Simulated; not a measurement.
# Charge state −1 of N_F in LiF (Fm-3m), part 2 of 2

Aim: the structure, spin and electronic states of N_F in LiF (Fm-3m) with charge −1. The model is a cell of 54 host atoms with 1 F taken out and 1 N put in.

Plane-wave PAW DFT, PBEsol; relaxation and single points of a defect supercell at fixed charge in a uniform background.

So far: The starting structure; Relaxing the atoms, PBEsol.

### Step 3. Single point on the relaxed structure

Level of this step: plane-wave PAW DFT, PBEsol; single point of a charged defect supercell on the structure relaxed with PBEsol; PAW set soft_1.

The relaxed structure is kept and the sampling changed to a 2×2×2 shifted mesh. This run also reports how far each state near the gap is spread, and the spin density at the nuclei.

The sampling is now a 2×2×2 shifted mesh.

The input, qm1_M1.point/input.yaml:

```yaml
crystal:
  checkpoint: "../qm1_M1.relax.run"
  host: checkpoint
total_charge: -1
basis:
  ecutwfc: 420
  xc_grid: 2
hamiltonian:
  xc: pbesol
  pseudopotentials: { kind: paw, paw: { folder: soft_1 }, xc_functional: pbe }
kpoints:
  mp_grid: { grid: [2, 2, 2], shift: [0.5, 0.5, 0.5] }
magnetization:
  spin_polarized: true
  initial_magnetization: 1
  spin_locking: { lock_magnetization: hard }
scf:
  occupations: { method: fermi_dirac, width: 0.01 }
  max_iter: 60
output:
  forces: true
  eigenvalues: true
  charged_corrections:
    epsilon: 2.09
    static_epsilon: 9.46
    defect_position: [0.5, 0.5, 0.5]
  eigenstates: { localisation: true }
  populations: true
  efg: {}
checkpoint:
  read: "../qm1_M1.relax.run"
  write: "../qm1_M1.point.run"
  compress: false
  write_wavefunctions: false
  write_every: 100000
```

Run with:

```console
> dft run input.yaml --threads 4 --pin off --max-ram 7536MiB --backend cpu --events-out ev --progress --plain --runs-dir out
```

Numbers of over 12 decimals in the logs are rounded to 6 here.

Output:

```text
[...]
crystal.checkpoint: the structure is that of <dir>, a `relax` run, at its step 6: its result, under pbesol at a charge of -1 e; 54 atoms read, 0 with a starting moment; crystal.structure_sha256 for this input is
[...]
Crystal: 54 atoms, lattice volume = 434.138 Å³
Basis set: ecut = 420 eV, 8441 PW (Γ), exchange–correlation on 120×120×120 points (8 copies of the dense FFT grid, shifted against one another)
Bands: 189, of which v1, the nominal top of the filled ones, is band 135 counted from 1 (134 counted from 0)
Symmetry: 1 space group operations
[...]
k-points: 4 of 8 (time reversal used)
[...]
Stability of the state it starts from, as read at its close in the collinear treatment: not read negative (Ritz values of 1 − χ₀K, real part plus size of imaginary part, from 0.33 to 0.86, by its mixing steps under no symmetry); [...]
Starting moments: Σ|m| = 1 μB on 54 of 54 sites; this step starts from the density that it was given
[...]
iter 1 solved again at ethr=1.22e-6 eV; its pass at ethr=3.10e-3 eV (dr2=3.29e-3 eV) is discarded
[...]
SCF iter   9: F=-26743.710129 eV  HF=-26743.710129 eV  |F-HF|=4.26e-10  |Δ(HF+E_count)|=   2.76e-8  Δρ=7.38e-7 (↑2.66e-7 ↓7.38e-7)  dr2=1.58e-9  dr2_m=6.25e-10  M=1.000 μB ∫|m|=1.081 μB  ethr=3.72e-11  ⟨swp⟩=3.0  Hψ=3272  notcnv=0
SCF 1 converged in 9 iterations: F = -26743.710129 eV  dr2 = 1.58e-9
[...]
SCF converged after 9 iterations
[...]
Magnetization: 1.0000 μB (135.0000 up, 134.0000 down)
Absolute magnetization: 1.0789 μB (∫|ρ↑−ρ↓|, with the PAW one-centre terms)
[...]
Per-site moments (μB) at R_I (Å): [(5.838252927831056e-6, 0.822528), (8.388064297117048e-5, 0.823522), (-3.117833760898177e-5, 0.799526), [... 51 left out ...]
Free energy (F): -26743.710129 eV
[...]
Internal energy: -26743.710129 eV  (E = F + TS)
E sigma→0 (E₀):  -26743.710129 eV
Fermi energy:    5.906736 (↑ 7.717687, ↓ 5.906736) eV
[...]
--- Forces (eV/Å), atoms counted from 1 ---
  atom   1  Li     0.00009507     0.00126521    -0.00139615
  atom   2  F      0.00278393    -0.00033756    -0.00355250
  [... 21 atoms left out ...]
  atom  24  F     -0.00257487     0.00468187     0.00251617
  [... 3 atoms left out ...]
  atom  28  N      0.00123392    -0.00071758     0.00164775
  atom  29  Li     0.00281829     0.01426242    -0.00621365
  [... 2 atoms left out ...]
  atom  32  F      0.00488025    -0.00527410    -0.00159073
  atom  33  Li     0.00979528    -0.01543251     0.00990156
  [... 1 atom left out ...]
  atom  35  Li     0.01628220    -0.00944494     0.00187881
  [... 8 atoms left out ...]
  atom  44  F      0.00154128     0.00340532    -0.00800498
  atom  45  Li    -0.01386331     0.01106805    -0.00157603
  [... 1 atom left out ...]
  atom  47  Li    -0.01119975     0.01318981    -0.01205287
  [... 3 atoms left out ...]
  atom  51  Li    -0.00515542    -0.01404521     0.00686335
  [... 3 atoms left out ...]
  max |Σ_I F_I| component: 2.96e-7 eV/Å
--- PAW observables at the nuclei: V_zz in 10²¹ V/m², potentials from the cell's mean, atoms counted from 1 ---
  [... 46 lines on atoms farther from the defect left out ...]
  atom  24  F  V_zz =    -0.443772   η = 0.8393   by run symmetry: allowed
            electrostatic potential = -734.769287 V   contact ρ = 3115.041531 e/Å³   contact ρ_s (e/Å³): all electrons +0.094866, valence +0.117471
  [... 6 lines on atoms farther from the defect left out ...]
  atom  28  N  V_zz =   +14.229050   η = 0.0023   by run symmetry: allowed
[...]
atom  29  Li V_zz =    -0.268835   η = 0.2060   by run symmetry: allowed
[...]
atom  32  F  V_zz =    -0.440376   η = 0.8432   by run symmetry: allowed
[...]
atom  33  Li V_zz =    -0.277071   η = 0.2001   by run symmetry: allowed
[...]
atom  35  Li V_zz =    -0.285538   η = 0.1974   by run symmetry: allowed
[...]
atom  44  F  V_zz =    -0.512764   η = 0.7261   by run symmetry: allowed
[...]
atom  45  Li V_zz =    -0.286060   η = 0.1973   by run symmetry: allowed
[...]
atom  47  Li V_zz =    -0.277457   η = 0.1998   by run symmetry: allowed
[...]
atom  51  Li V_zz =    -0.268369   η = 0.2057   by run symmetry: allowed
[...]
--- Charged-cell corrections in eV (Makov–Payne, q = -1.000 e, ε = 2.090 of the electrons, 9.460 with the ions) ---
[...]
E_corr1          = +1.314032  (monopole, q²α_M/2εL)
  F Makov-Payne    = n/a  (the rows are of the electrons' constant alone; dft place-levels tells what screens the charge)
[...]
--- Band table (eV; the first three rows and the last of 8) ---
[...]
[... further k-points left out ...]
--- Löwdin populations: 54 sites ---
  site symbol       q [e]    m [muB]
     0     Li      2.2251     0.0000
     1      F      7.7228     0.0001
  [... 21 atoms left out ...]
    23      F      7.7188     0.0080
  [... 3 atoms left out ...]
    27      N      6.3349     0.9323
    28     Li      2.2467     0.0033
  [... 2 atoms left out ...]
    31      F      7.7188     0.0080
    32     Li      2.2476     0.0026
  [... 1 atom left out ...]
    34     Li      2.2486     0.0018
  [... 8 atoms left out ...]
    43      F      7.7192     0.0074
    44     Li      2.2487     0.0018
  [... 1 atom left out ...]
    46     Li      2.2476     0.0026
  [... 3 atoms left out ...]
    50     Li      2.2467     0.0033
  [... 3 atoms left out ...]
  spilling = 0.006379 (of n_electrons = 269.000000)
```

Elapsed: 70 s, on 4 threads of Arm Neoverse V1, shared host; peak memory 1.9 GiB; 4.3 min of CPU time.

Under PBEsol at a 2×2×2 shifted mesh the largest force component on this structure is 0.02 eV/Å.

States next to the filling edge at the first k-point, on the run's own zero (eigenstates.tsv). The participation number counts the atoms that a state is spread over, of 54; bands count from 0.

| spin | band | energy (eV) | occupation | participation | largest share on | share |
| --- | --- | --- | --- | --- | --- | --- |
| down | 128 | 0.816 | 1.00 | 19.7 | F30 | 0.09 |
| down | 129 | 0.826 | 1.00 | 20.3 | F44 | 0.07 |
| down | 130 | 0.874 | 1.00 | 27.0 | F50 | 0.04 |
| down | 131 | 0.891 | 1.00 | 26.2 | F26 | 0.06 |
| down | 132 | 5.584 | 1.00 | 2.2 | N28 | 0.67 |
| down | 133 | 5.639 | 1.00 | 2.1 | N28 | 0.67 |
| down | 134 | 6.254 | 0.00 | 2.2 | N28 | 0.67 |
| down | 135 | 10.261 | 0.00 | 51.0 | Li1 | 0.03 |
| down | 136 | 11.294 | 0.00 | 51.4 | Li1 | 0.03 |
| down | 137 | 11.637 | 0.00 | 48.4 | F2 | 0.03 |
| down | 138 | 11.735 | 0.00 | 43.1 | F38 | 0.04 |
| up | 129 | 0.822 | 1.00 | 20.9 | F2 | 0.07 |
| up | 130 | 0.869 | 1.00 | 26.4 | F50 | 0.05 |
| up | 131 | 0.888 | 1.00 | 26.3 | F26 | 0.06 |
| up | 132 | 4.093 | 1.00 | 2.0 | N28 | 0.71 |
| up | 133 | 5.128 | 1.00 | 2.1 | N28 | 0.69 |
| up | 134 | 5.181 | 1.00 | 2.1 | N28 | 0.69 |
| up | 135 | 10.254 | 0.00 | 51.2 | Li1 | 0.03 |
| up | 136 | 11.285 | 0.00 | 51.7 | Li1 | 0.03 |
| up | 137 | 11.625 | 0.00 | 48.9 | F2 | 0.03 |
| up | 138 | 11.723 | 0.00 | 44.7 | F6 | 0.05 |
| up | 139 | 11.729 | 0.00 | 43.4 | F42 | 0.04 |

Under PBEsol at the first k-point of a 2×2×2 shifted mesh, the highest filled state is spin down, spread over 2 of 54 atoms, and the lowest empty one, 0.62 eV above it, is spin down, spread over 2 of 54 atoms.

Löwdin populations of the atoms near the centre, and their excess over far atoms of the same element, which can also hold differences between inequivalent host sites (the log counts sites from 0):

```
atom  distance from the centre (Å)  electrons  excess
 N28                          0.00      6.335       -
Li45                          1.93      2.249   0.024
Li47                          1.93      2.248   0.023
Li51                          1.93      2.247   0.022
Li33                          1.93      2.248   0.023
Li35                          1.93      2.249   0.024
Li29                          1.93      2.247   0.022
 F24                          2.87      7.719  -0.003
```

The largest moments in the atoms' spheres: N28 0.60, F24 0.01, F32 0.01, F44 0.01, F12 0.01, Li29 0.01 μB.

Isotropic hyperfine couplings from the contact spin densities (Fermi contact term with core polarisation, no dipolar part), the largest:

```
atom  isotope  distance from the centre (Å)  contact spin density (e/Å³)  A (MHz)
 F24      19F                          2.87                       0.0949     59.1
 F32      19F                          2.87                       0.0945     58.9
 F44      19F                          2.88                       0.0855     53.3
 F12      19F                          2.88                       0.0854     53.2
 F26      19F                          2.88                       0.0785     48.9
 F30      19F                          2.89                       0.0785     48.9
 F10      19F                          2.92                      -0.0266    -16.6
 F46      19F                          2.92                      -0.0266    -16.6
 F40      19F                          2.92                      -0.0265    -16.5
 F22      19F                          2.92                      -0.0264    -16.5
```

From the caveats of place-levels on the PBEsol run of this state at a 2×2×2 shifted mesh, each cut to its opening words:

- charge −1 (1 μB): its alignment with the host at atomic sites is doubtful: the cell is too small to show whether the defect's potential has decayed: take a larger one

### Step 4. What came out

| Property | Result |
| --- | --- |
| charge | −1 |
| total moment | 1.00 μB, locked in the input |
| energy gained in the first finished relaxation of this state as set up | 0.97 eV, from the randomly displaced start |
| largest displacement from the ideal sites | 0.11 Å |
| neighbours of N28 | Li 1.93, Li 1.93, Li 1.93, Li 1.93, Li 1.93, Li 1.93 Å |
| correction by place-levels, image charge and alignment (PBEsol) | 0.30 eV |
| move of N28 off its site | 0.00 Å |
| highest filled state at the first k-point | spin down, spread over 2 of 54 atoms |
| lowest empty state at the first k-point | 0.62 eV above it, spin down, spread over 2 of 54 atoms |
| largest moment in an atom's sphere | 0.60 μB on N28 |
| largest contact hyperfine coupling | 59 MHz (19F, F24) |

At charge −1 the cell relaxes by 0.97 eV from its start (a figure that depends in part on that start) in its first finished relaxation; after the last one (PBEsol) atoms stand up to 0.11 Å from the ideal sites; at the first k-point the highest filled state is spread over 2 of 54 atoms and the lowest empty one lies 0.62 eV above it. place-levels (PBEsol) holds charge −1 at 1 μB, and puts (0/−1) at 4.54 eV and (−1/−2) at 6.40 eV above the valence top, with a gap of 9.06 eV. The energy fell by 0.970 eV from the randomly displaced start; against the sites as typed, Li51 ends farthest off, by 0.11 Å, once the mean shift is taken out. Against a neutral run at the same places, place-levels reads the difference in charge as narrow (0.92 Å where it is widest against the cell, wide from 1.20 Å); the carrier so read can be that of either run. Keep in mind: the images are only 8.5 Å apart; PBEsol makes the gap too small and tends to spread out bound carriers.

[Logs are printed without paths, hosts, clocks, repeated set-up lines and the standing remarks that a program may print on its own settings, such as how far it seeks lower states.]

[Hosts, paths, dates, database ids (printed as entryN), source tags and the programs' standing remarks are cut or masked in the printed files.]

[A defect's name tells the site on which it was built; relaxed atoms can leave that site.]

[For some hosts the program warned that the k-mesh of the response run may be too coarse for force constants and the static dielectric constant; such warnings are not shown here.]
